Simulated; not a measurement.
# The self-interstitial Si_i (4-fold void) in Si3N4 (P6_3/m) at charge +4, part 3 of 3

Wanted: the geometry of Si_i (4-fold void) at charge +4 in Si3N4 (P6_3/m), and the states that it brings. We take a cell of 126 host atoms with 1 Si put in.

Plane-wave PAW DFT, PBEsol; relaxation and single points of a defect supercell at fixed charge in a uniform background.

So far. Step 2 (Relaxation, PBEsol): After 80 cycles the residual stands at 0.45, against 0.45 at cycle 41 and a least value of 0.025. The cap of 80 cycles in the input ended the loop.

## Step 4: Levels and charges at this geometry

Level of this step: plane-wave PAW DFT, PBEsol; single point of a charged defect supercell on the structure relaxed with PBEsol; PAW set soft_1.

Defect states can disperse in a cell of this size, so the energy is taken again at a 2×2×2 shifted mesh, on the relaxed structure. This run also reports how far each state near the gap is spread.

The sampling is now a 2×2×2 shifted mesh.

File qp4.point/input.yaml:

```yaml
crystal:
  checkpoint: "../qp4.relax_smeared.run"
  host: checkpoint
total_charge: 4
basis:
  ecutwfc: 420
  xc_grid: 2
hamiltonian:
  xc: pbesol
  pseudopotentials: { kind: paw, paw: { folder: soft_1 }, xc_functional: pbe }
kpoints:
  mp_grid: { grid: [2, 2, 2], shift: [0.5, 0.5, 0.5] }
scf:
  occupations: { method: fermi_dirac, width: 0.01 }
  max_iter: 80
output:
  forces: true
  eigenvalues: true
  charged_corrections:
    epsilon: [4.29, 4.29, 4.37]
    static_epsilon: [8.29, 8.29, 8.25]
    defect_position: [0.353657, 0.639349, 0.218405]
  eigenstates: { localisation: true }
  populations: true
checkpoint:
  read: "../qp4.relax_smeared.run"
  write: "../qp4.point.run"
  compress: false
  write_wavefunctions: false
  write_every: 100000
```

Run with:

```bash
dft run input.yaml --threads 8 --pin off --max-ram 15073MiB --backend cpu --events-out ev --progress --plain --runs-dir out
```

Numbers of over 12 decimals in the logs are rounded to 6 here.

Log:

```text
[...]
crystal.checkpoint: the structure is that of <dir>, a `relax` run, at its step 14: its result, under pbesol at a charge of 4 e; 127 atoms read, 0 with a starting moment; crystal.structure_sha256 for this input is
[...]
Crystal: 127 atoms, lattice volume = 1318.628 Å³
Basis set: ecut = 420 eV, 25805 PW (Γ), exchange–correlation on 180×180×120 points (8 copies of the dense FFT grid, shifted against one another)
Bands: 415, of which v1, the nominal top of the filled ones, is band 288 counted from 1 (287 counted from 0)
Symmetry: 1 space group operations
[...]
k-points: 4 of 8 (time reversal used)
[...]
SCF iter   5: F=-61617.840030 eV  HF=-61617.840030 eV  |F-HF|=1.46e-8  |Δ(HF+E_count)|=   6.12e-8  Δρ=2.61e-6  dr2=8.41e-8  ethr=1.74e-11  ⟨swp⟩=9.8  Hψ=7077  notcnv=0
SCF 1 converged in 5 iterations: F = -61617.840030 eV  dr2 = 8.41e-8
[...]
SCF converged after 5 iterations
Free energy (F): -61617.840030 eV
[...]
Internal energy: -61617.840030 eV  (E = F + TS)
E sigma→0 (E₀):  -61617.840030 eV
Fermi energy:    8.432534 eV
[...]
--- Forces (eV/Å), atoms counted from 1 ---
  atom   1  Si     0.00242357     0.00340995     0.00189024
  atom   2  Si    -0.00895090     0.00628039    -0.00437385
  [... 2 atoms left out ...]
  atom   5  Si    -0.00252527    -0.00602058     0.00389586
  [... 19 atoms left out ...]
  atom  25  N      0.00234009    -0.01432565     0.00113126
  [... 3 atoms left out ...]
  atom  29  N      0.00253675    -0.00467253    -0.00321830
  [... 1 atom left out ...]
  atom  31  N     -0.00453792    -0.00165917     0.00162068
  [... 3 atoms left out ...]
  atom  35  N      0.00845729     0.00518170     0.00009425
  [... 2 atoms left out ...]
  atom  38  N     -0.00469817     0.00634360     0.00054322
  [... 1 atom left out ...]
  atom  40  N     -0.00515911     0.00824501     0.00228361
  [... 30 atoms left out ...]
  atom  71  N      0.00173267    -0.00079685    -0.00193215
  [... 55 atoms left out ...]
  atom 127  Si    -0.00421003     0.00004903    -0.00514918
  max |Σ_I F_I| component: 6.27e-6 eV/Å
[...]
F Makov-Payne    = n/a  (the rows are of the electrons' constant alone; dft place-levels tells what screens the charge)
[...]
--- Band table (eV) ---
[...]
[... further k-points left out ...]
--- Löwdin populations: 127 sites ---
  site symbol       q [e]
     0     Si      2.6290
     1     Si      2.6595
  [... 2 atoms left out ...]
     4     Si      2.6594
  [... 19 atoms left out ...]
    24      N      5.7697
  [... 3 atoms left out ...]
    28      N      5.7702
  [... 1 atom left out ...]
    30      N      5.7708
  [... 3 atoms left out ...]
    34      N      5.7700
  [... 2 atoms left out ...]
    37      N      5.7705
  [... 1 atom left out ...]
    39      N      5.7707
  [... 30 atoms left out ...]
    70      N      5.8872
  [... 55 atoms left out ...]
   126     Si      2.8885
  spilling = 0.013821 (of n_electrons = 576.000000)
```

Elapsed: 1.8 min, on 8 threads of Arm Neoverse V2, shared host; peak memory 9 GiB; 14 min of CPU time.

Under PBEsol at a 2×2×2 shifted mesh the largest force component on this structure is 0.01 eV/Å.

From eigenstates.tsv, first k-point; energies on the run's zero. The participation number counts the atoms that a state is spread over, of 127; bands count from 0.

```
spin  band  energy (eV)  occupation  participation  largest share on  share
both   282        7.782        2.00           56.5               N62   0.04
both   283        7.842        2.00           46.5               N61   0.04
both   284        7.948        2.00           34.1              N105   0.06
both   285        7.957        2.00           32.9               N61   0.06
both   286        7.983        2.00           50.1               N63   0.05
both   287        8.094        2.00           59.2              N117   0.03
both   288        8.669        0.00            7.4             Si127   0.30
both   289       10.530        0.00            4.4             Si127   0.46
both   290       12.403        0.00           20.1             Si127   0.18
both   291       12.423        0.00           17.2             Si127   0.20
both   292       12.640        0.00           48.0               Si5   0.05
```

Under PBEsol at the first k-point of a 2×2×2 shifted mesh, the highest filled state is spread over 59 of 127 atoms, and the lowest empty one, 0.58 eV above it, is spread over 7 of 127 atoms.

Löwdin populations of the atoms near the centre, and their excess over far atoms of the same element, which can also hold differences between inequivalent host sites (the log counts sites from 0):

```csv
atom,distance from the centre (Å),electrons,excess
Si127,0.70,2.889,0.264
N25,1.89,5.770,-0.118
N35,1.89,5.770,-0.118
N29,1.94,5.770,-0.117
Si2,2.27,2.660,0.035
N71,2.59,5.887,0.000
N40,2.64,5.771,-0.117
Si5,2.67,2.659,0.035
```

## Step 5: Summary of results

- charge: +4
- total moment: none, the run has no spin polarisation
- energy gained in the first finished relaxation of this state as set up: 7.02 eV, from the start as set up
- largest displacement from the places given at the start: 0.70 Å
- neighbours of Si127: N 2.20, N 2.20, N 2.20, N 2.21, N 2.21, N 2.22 Å
- highest filled state at the first k-point: spread over 59 of 127 atoms
- lowest empty state at the first k-point: 0.58 eV above it, spread over 7 of 127 atoms

What this shows: At charge +4 the cell relaxes by 7.02 eV from its start (a figure that depends in part on that start) in its first finished relaxation; after the last one (PBEsol) atoms stand up to 0.70 Å from the places given at the start; at the first k-point the highest filled state is spread over 59 of 127 atoms and the lowest empty one lies 0.58 eV above it. The energy fell by 7.021 eV from the randomly displaced start; against the sites as typed, Si127 ends farthest off, by 0.70 Å, once the mean shift is taken out. Si127 ends 0.70 Å from where it was put, so the defect's name tells the start alone. Fixed occupations did not converge here, and a width of 0.01 eV did. Limits: the images are only 8.7 Å apart; PBEsol makes the gap too small and tends to spread out bound carriers.

[Logs are printed without paths, hosts, clocks, repeated set-up lines and the standing remarks that a program may print on its own settings, such as how far it seeks lower states.]

[Hosts, paths, dates, database ids (printed as entryN), source tags and the programs' standing remarks are cut or masked in the printed files.]

[A defect's name tells the site on which it was built; relaxed atoms can leave that site.]

[For some hosts the program warned that the k-mesh of the response run may be too coarse for force constants and the static dielectric constant; such warnings are not shown here.]
